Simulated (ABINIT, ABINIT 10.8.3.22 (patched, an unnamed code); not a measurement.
**LiH (Fm-3m): bands and cutoff in G0W0 with ABINIT**

Aim: raise bands and screening cutoff together for LiH (Fm-3m) and follow gap and time.

Program: ABINIT 10.8.3.22 (patched build). Level of theory: PBE and many-body steps on it, plane waves. Results are calculated unless marked as measured.

The database entry behind the starting cell differs from later determinations by our own check (the deuteride, about 0.2 % short), so it need not match the best structure at ambient conditions.

## Step 1: Starting point

The structure is cubic, space group Fm-3m (No. 225). The conventional cell has a = 4.074 Å, b = 4.074 Å, c = 4.074 Å, α = 90.00°, β = 90.00°, γ = 90.00°. Li has 6 H at 2.04 Å nearest. Nearest to H lie 6 Li at 2.04 Å. Farther neighbours are not listed.

The cell and positions come from the Crystallography Open Database and are kept as given unless a step says otherwise.

## Step 2: Empty states on the mesh, 6×6×6 mesh, 120 bands

This step: ABINIT 10.8.3.22 (patched build); DFT, PBE, plane waves, norm-conserving pseudopotentials.

The sums over transitions need many empty states on a uniform mesh; this step solves for them.

Input file run.abi:

```
acell 3*1.0 Angstrom
rprim 
  0.000000000000 2.036750000000 2.036750000000
  2.036750000000 -0.000000000000 2.036750000000
  2.036750000000 2.036750000000 -0.000000000000
ntypat 2
znucl 3 1
natom 2
typat 1 2
xred 
  0.000000000000 0.000000000000 0.000000000000
  0.500000000000 0.500000000000 0.500000000000
pp_dirpath "pseudos"
pseudos "Li.upf, H.upf"
ecut 33
ngkpt 6 6 6
nshiftk 1
shiftk 0 0 0
kptopt 1
chksymbreak 0
iscf -2
irdden 1
istwfk *1
nband 120
nbdbuf 10
tolwfr 1e-09
nstep 60
prtvol 0
indata_prefix "in"
outdata_prefix "out"
tmpdata_prefix "tmp"
```

On the command line:

```bash
$ abinit run.abi > log
```

Numbers of over 12 decimals in the logs are rounded to 6 here.

The program printed:

```text
.Version 10.8.3.22 of ABINIT. v10.8.2 released Aug 2026.

 Symmetries : space group Fm -3 m (#225); Bravais cF (face-center cubic)
[... echo of the input left out ...]
== DATASET  1 ==================================================================
-   mpi_nproc: 1, omp_nthreads: -1 (-1 if OMP is not activated)

--- !DatasetInfo
iteration_state: {dtset: 1, }
dimensions: {natom: 2, nkpt: 16, mband: 120, nsppol: 1, nspinor: 1, nspden: 1, mpw: 1056, }
cutoff_energies: {ecut:  33.0, pawecutdg:  -1.0, }
[...]
6.41402    6.41402    6.41402    6.42799    6.42799    6.44372    6.44372    6.44372
   6.45425    7.31056    7.52815    7.52833    7.53046    7.62600    7.62881    7.65710
 prteigrs : prtvol=0 or 1, do not print more k-points.

== END DATASET(S) ==============================================================
================================================================================

 -outvars: echo values of variables after computation  --------
            nband         120
             nkpt          16
          spgroup         225
 [... the other variables as echoed above ...]

 Calculation completed.
```

Elapsed: 38 s, on 1 MPI rank of Arm Neoverse V1, shared host; peak memory 0.08 GiB.

This step gave:

```yaml
gap: 3.022 eV
k_of_the_valence_top: 0.5, 0.5, 0
k_of_the_conduction_bottom: 0.5, 0.5, 0
least_direct_gap: 3.022 eV
k_points_computed: 16
lowest_point_of_the_top_converged_band_above_the_valence_top: 175.6906 eV
```

On this mesh the gap is 3.022 eV.

The density comes from a self-consistent run that is not shown.

## Step 3: Screening, 6×6×6 mesh, 15 bands, screening to 76.2 eV

The RPA dielectric matrix is built and inverted for each q.

This step: RPA screening on PBE, plane waves, norm-conserving pseudopotentials.

run.abi: that of step 2 with these lines changed.

```diff
@@ -20,10 +20,11 @@
 chksymbreak 0
-iscf -2
-irdden 1
 istwfk *1
-nband 120
-nbdbuf 10
-tolwfr 1e-09
-nstep 60
-prtvol 0
+occopt 1
+irdwfk 1
+optdriver 3
+nband 15
+ecuteps 2.8
+inclvkb 2
+awtr 1
+symchi 1
 indata_prefix "in"
```

On the command line:

```bash
$ abinit run.abi > log
```

The program printed:

```text
.Version 10.8.3.22 of ABINIT. v10.8.2 released Aug 2026.

 Symmetries : space group Fm -3 m (#225); Bravais cF (face-center cubic)
[... echo of the input left out ...]
== DATASET  1 ==================================================================
-   mpi_nproc: 1, omp_nthreads: -1 (-1 if OMP is not activated)

--- !DatasetInfo
iteration_state: {dtset: 1, }
dimensions: {natom: 2, nkpt: 16, mband: 15, nsppol: 1, nspinor: 1, nspden: 1, mpw: 1056, }
cutoff_energies: {ecut:  33.0, pawecutdg:  -1.0, }
electrons: {nelect:   4.00000000E+00, charge:   0.00000000E+00, occopt:   1.00000000E+00, tsmear:   1.00000000E-02, }

 SCREENING: Calculation of the susceptibility and dielectric matrices

 Based on a program developped by R.W. Godby, V. Olevano, G. Onida, and L. Reining.
 Incorporated in ABINIT by V. Olevano, G.-M. Rignanese, and M. Torrent.
.Using double precision arithmetic ; gwpc =  8

[... cell and pseudopotentials left out ...]
--------------------------------------------------------------------------------

 ==== K-mesh for the wavefunctions ====
 Number of points in the irreducible wedge :    16
[... list of points left out ...]
 Together with 48 symmetry operations and time-reversal symmetry
 yields   216 points in the full Brillouin Zone.

 ==== Q-mesh for the screening function ====
 Number of points in the irreducible wedge :    16
[... list of points left out ...]
 Together with 48 symmetry operations and time-reversal symmetry
 yields   216 points in the full Brillouin Zone.

 setmesh: FFT mesh size selected  =    20x   20x   20
          total number of points  =         8000

 vcoul_init : cutoff-mode = AUXILIARY_FUNCTION
 q-points for optical limit:   1
     1)      0.000010    0.000020    0.000030

- screening: taking advantage of time-reversal symmetry
- Maximum band index for partially occupied states nbvw = 2
- Remaining bands to be divided among processors   nbcw = 13
- Number of bands treated by each node ~13

 Number of electrons calculated from density =    4.0000; Expected =    4.0000
 average of density, n =  0.035077
 r_s =    1.8951
 omega_plasma =   18.0662 [eV]

 calculating chi0 at frequencies [eV] :
  1    0.000000E+00    0.000000E+00
  2    0.000000E+00    1.806615E+01

--------------------------------------------------------------------------------
  q-point number  1        q = ( 0.000000, 0.000000, 0.000000) [r.l.u.]
--------------------------------------------------------------------------------
[... chi0 elements left out ...]
 For q-point:  0.000010 0.000020 0.000030
  dielectric constant =   4.1737
  dielectric constant without local fields =   4.5814

  Average fulfillment of the sum rule on Im[epsilon] for q-point    1 :     46.85  [%]
[... wings left out ...]
  q-point number  2        q = ( 0.166667, 0.000000, 0.000000) [r.l.u.]
--------------------------------------------------------------------------------
[... chi0 elements left out ...]
  Average fulfillment of the sum rule on Im[epsilon] for q-point    2 :     73.35  [%]

 [... 14 further q-points ...]
```

Run time: 4.5 s. Hardware: 1 MPI rank; peak memory 0.09 GiB.

This step gave:

| Quantity | Value |
| --- | --- |
| ε∞ with local fields, on this mesh, along the program's q direction | 4.174 |
| the same without local fields | 4.581 |
| plasma frequency | 18.07 eV |
| plane waves in the screening matrix | 27 |

Local fields lower ε∞ by 9 %.

## Step 4: 15 bands, 76.2 eV

The self-energy is evaluated for the states that the input lists, and the levels follow from it, in one-shot runs by the linearised quasiparticle equation.

This step: G0W0 on PBE, plane waves, norm-conserving pseudopotentials.

run.abi: that of step 3 with these lines changed.

```diff
@@ -23,8 +23,17 @@
 irdwfk 1
-optdriver 3
+optdriver 4
 nband 15
+gwcalctyp 0
+ecutsigx 33
+symsigma 1
+nkptgw 2
+kptgw 
+  0.5000000000 0.5000000000 0.0000000000
+  0.0000000000 0.0000000000 0.0000000000
+bdgw 
+  1 5
+  1 6
 ecuteps 2.8
-inclvkb 2
-awtr 1
-symchi 1
+irdscr 1
+ppmodel 1
 indata_prefix "in"
```

On the command line:

```bash
$ abinit run.abi > log
```

The program printed:

```text
.Version 10.8.3.22 of ABINIT. v10.8.2 released Aug 2026.

 Symmetries : space group Fm -3 m (#225); Bravais cF (face-center cubic)
[... echo of the input left out ...]
== DATASET  1 ==================================================================
-   mpi_nproc: 1, omp_nthreads: -1 (-1 if OMP is not activated)

--- !DatasetInfo
iteration_state: {dtset: 1, }
dimensions: {natom: 2, nkpt: 16, mband: 15, nsppol: 1, nspinor: 1, nspden: 1, mpw: 1056, }
cutoff_energies: {ecut:  33.0, pawecutdg:  -1.0, }
electrons: {nelect:   4.00000000E+00, charge:   0.00000000E+00, occopt:   1.00000000E+00, tsmear:   1.00000000E-02, }

 SIGMA: Calculation of the GW corrections

 Based on a program developped by R.W. Godby, V. Olevano, G. Onida, and L. Reining.
 Incorporated in ABINIT by V. Olevano, G.-M. Rignanese, and M. Torrent.
.Using double precision arithmetic ; gwpc =  8

[... cell and pseudopotentials left out ...]
--------------------------------------------------------------------------------

 ==== K-mesh for the wavefunctions ====
 Number of points in the irreducible wedge :    16
[... list of points left out ...]
 Together with 48 symmetry operations and time-reversal symmetry
 yields   216 points in the full Brillouin Zone.

 ==== Q-mesh for screening function ====
 Number of points in the irreducible wedge :    16
[... list of points left out ...]
 Together with 48 symmetry operations and time-reversal symmetry
 yields   216 points in the full Brillouin Zone.

 vcoul_init : cutoff-mode = AUXILIARY_FUNCTION
 q-points for optical limit:   1
     1)      0.000010    0.000020    0.000030
 setmesh: FFT mesh size selected  =    30x   30x   30
          total number of points  =        27000

 Number of electrons calculated from density =    4.0000; Expected =    4.0000
 average of density, n =  0.035077
 r_s =    1.8951
 omega_plasma =   18.0662 [eV]

 === KS Band Gaps ===
  >>>> For spin  1
   Minimum direct gap =   3.0221 [eV], located at k-point      :   0.5000  0.5000  0.0000
   Fundamental gap    =   3.0221 [eV], Top of valence bands at :   0.5000  0.5000  0.0000
                                       Bottom of conduction at :   0.5000  0.5000  0.0000
 SIGMA fundamental parameters:
 PLASMON POLE MODEL  1
 number of plane-waves for SigmaX                 1037
 number of plane-waves for SigmaC and W             27
 number of plane-waves for wavefunctions          1037
 number of bands                                    15
 number of independent spin polarizations            1
 number of spinorial components                      1
 number of k-points in IBZ                          16
 number of q-points in IBZ                          16
 number of symmetry operations                      48
 number of k-points in BZ                          216
 number of q-points in BZ                          216
 number of frequencies for dSigma/dE                 9
 frequency step for dSigma/dE [eV]                0.25
 number of omega for Sigma on real axis              0
 max omega for Sigma on real axis  [eV]           0.00
 zcut for avoiding poles [eV]                     0.10

 EPSILON^-1 parameters (SCR file):
 dimension of the eps^-1 matrix on file             27
 dimension of the eps^-1 matrix used                27
 number of plane-waves for wavefunctions          1037
 number of bands                                    15
 number of q-points in IBZ                          16
 number of frequencies                               2
 number of real frequencies                          1
 number of imag frequencies                          1

 matrix elements of self-energy operator (all in [eV])

 Perturbative Calculation

--- !SelfEnergy_ee
iteration_state: {dtset: 1, }
kpoint     : [   0.500,    0.500,    0.000, ]
spin       : 1
KS_gap     :    3.022
QP_gap     :    4.698
Delta_QP_KS:    1.676
data: !SigmaeeData |
     Band     E0 <VxcDFT>   SigX SigC(E0)      Z dSigC/dE  Sig(E)    E-E0       E
        1 -44.599 -25.708 -39.768   4.864   0.773  -0.293 -32.820  -7.112 -51.711
        2  -0.348 -11.307 -14.604   2.057   0.775  -0.290 -12.268  -0.961  -1.309
        3   2.674  -7.646  -3.654  -3.111   0.811  -0.233  -6.931   0.715   3.389
        4  10.239  -8.235  -2.665  -4.165   0.780  -0.282  -7.139   1.096  11.335
        5  10.239  -8.235  -2.665  -4.165   0.780  -0.282  -7.139   1.096  11.335

--- !SelfEnergy_ee
iteration_state: {dtset: 1, }
kpoint     : [   0.000,    0.000,    0.000, ]
spin       : 1
KS_gap     :   20.729
QP_gap     :   23.222
Delta_QP_KS:    2.493
data: !SigmaeeData |
     Band     E0 <VxcDFT>   SigX SigC(E0)      Z dSigC/dE  Sig(E)    E-E0       E
        1 -44.649 -25.626 -39.706   4.871   0.774  -0.292 -32.756  -7.131 -51.779
        2  -5.602  -9.916 -15.613   3.717   0.713  -0.402 -11.328  -1.411  -7.013
        3  15.128 -11.719  -4.658  -5.440   0.667  -0.498 -10.637   1.081  16.209
        4  17.057  -8.963  -2.437  -4.939   0.686  -0.458  -7.875   1.088  18.145
        5  17.057  -8.963  -2.437  -4.939   0.686  -0.458  -7.875   1.088  18.145
        6  17.057  -8.963  -2.437  -4.939   0.686  -0.458  -7.875   1.088  18.145

== END DATASET(S) ==============================================================
================================================================================

 -outvars: echo values of variables after computation  --------
           etotal      0.0000000000E+00
            nband          15
             nkpt          16
          spgroup         225
 [... the other variables as echoed above ...]

 Calculation completed.
```

Run time: 1.9 s. Hardware: 1 MPI rank; peak memory 0.1 GiB.

Numbers from this step:

* G0W0 gap on the points computed: 4.698 eV
* starting gap on the mesh: 3.022 eV
* k of the valence top: 0.5, 0.5, 0
* k of the conduction bottom: 0.5, 0.5, 0
* Z at the valence top: 0.775
* Z at the conduction bottom: 0.811
* least direct G0W0 gap on the computed points: 4.698 eV

The gap on the mesh goes from 3.02 eV to 4.70 eV, a correction of +1.68 eV.

## Step 5: Screening, 6×6×6 mesh, 46 bands, screening to 141.5 eV

This step: RPA screening on PBE, plane waves, norm-conserving pseudopotentials.

run.abi: that of step 4 with these lines changed.

```diff
@@ -23,17 +23,8 @@
 irdwfk 1
-optdriver 4
-nband 15
-gwcalctyp 0
-ecutsigx 33
-symsigma 1
-nkptgw 2
-kptgw 
-  0.5000000000 0.5000000000 0.0000000000
-  0.0000000000 0.0000000000 0.0000000000
-bdgw 
-  1 5
-  1 6
-ecuteps 2.8
-irdscr 1
-ppmodel 1
+optdriver 3
+nband 46
+ecuteps 5.2
+inclvkb 2
+awtr 1
+symchi 1
 indata_prefix "in"
```

On the command line:

```bash
$ abinit run.abi > log
```

The program printed:

```text
.Version 10.8.3.22 of ABINIT. v10.8.2 released Aug 2026.

 Symmetries : space group Fm -3 m (#225); Bravais cF (face-center cubic)
[... echo of the input left out ...]
== DATASET  1 ==================================================================
-   mpi_nproc: 1, omp_nthreads: -1 (-1 if OMP is not activated)

--- !DatasetInfo
iteration_state: {dtset: 1, }
dimensions: {natom: 2, nkpt: 16, mband: 46, nsppol: 1, nspinor: 1, nspden: 1, mpw: 1056, }
cutoff_energies: {ecut:  33.0, pawecutdg:  -1.0, }
electrons: {nelect:   4.00000000E+00, charge:   0.00000000E+00, occopt:   1.00000000E+00, tsmear:   1.00000000E-02, }

 SCREENING: Calculation of the susceptibility and dielectric matrices

 Based on a program developped by R.W. Godby, V. Olevano, G. Onida, and L. Reining.
 Incorporated in ABINIT by V. Olevano, G.-M. Rignanese, and M. Torrent.
.Using double precision arithmetic ; gwpc =  8

[... cell and pseudopotentials left out ...]
--------------------------------------------------------------------------------

 ==== K-mesh for the wavefunctions ====
 Number of points in the irreducible wedge :    16
[... list of points left out ...]
 Together with 48 symmetry operations and time-reversal symmetry
 yields   216 points in the full Brillouin Zone.

 ==== Q-mesh for the screening function ====
 Number of points in the irreducible wedge :    16
[... list of points left out ...]
 Together with 48 symmetry operations and time-reversal symmetry
 yields   216 points in the full Brillouin Zone.

 setmesh: FFT mesh size selected  =    20x   20x   20
          total number of points  =         8000

 vcoul_init : cutoff-mode = AUXILIARY_FUNCTION
 q-points for optical limit:   1
     1)      0.000010    0.000020    0.000030

- screening: taking advantage of time-reversal symmetry
- Maximum band index for partially occupied states nbvw = 2
- Remaining bands to be divided among processors   nbcw = 44
- Number of bands treated by each node ~44

 Number of electrons calculated from density =    4.0000; Expected =    4.0000
 average of density, n =  0.035077
 r_s =    1.8951
 omega_plasma =   18.0662 [eV]

 calculating chi0 at frequencies [eV] :
  1    0.000000E+00    0.000000E+00
  2    0.000000E+00    1.806615E+01

--------------------------------------------------------------------------------
  q-point number  1        q = ( 0.000000, 0.000000, 0.000000) [r.l.u.]
--------------------------------------------------------------------------------
[... chi0 elements left out ...]
 For q-point:  0.000010 0.000020 0.000030
  dielectric constant =   4.1837
  dielectric constant without local fields =   4.5871

  Average fulfillment of the sum rule on Im[epsilon] for q-point    1 :     80.79  [%]
[... wings left out ...]
  q-point number  2        q = ( 0.166667, 0.000000, 0.000000) [r.l.u.]
--------------------------------------------------------------------------------
[... chi0 elements left out ...]
  Average fulfillment of the sum rule on Im[epsilon] for q-point    2 :     92.13  [%]

 [... 14 further q-points ...]
```

Wall time 14 s (1 MPI rank); peak memory 0.16 GiB.

Numbers from this step:

| Item | Value |
| --- | --- |
| ε∞ with local fields, on this mesh, along the program's q direction | 4.184 |
| the same without local fields | 4.587 |
| plasma frequency | 18.07 eV |
| plane waves in the screening matrix | 59 |

[end of part 1 of 2]

[Paths, hosts, dates, memory and timing lines, banners, echoed tables and standing remarks are left out of the program output.]

[Logs are printed without paths, hosts, clocks, repeated set-up lines and the standing remarks that a program may print on its own settings, such as how far it seeks lower states.]

[Runs of the session that timed out or met a known fault of the program may be left out.]

[Hosts, paths, dates, database ids (printed as entryN), source tags and the programs' standing remarks are cut or masked in the printed files.]

[G0W0 gaps are taken among the corrected bands and points alone; a level outside them can change the order at an edge.]

[Where the unnamed code stands beside ABINIT at settings called matched, ABINIT's density can come from a denser mesh and the files from another edition; pairs whose starting gaps differed by over 0.03 eV were left out, so agreement reads better than it is.]
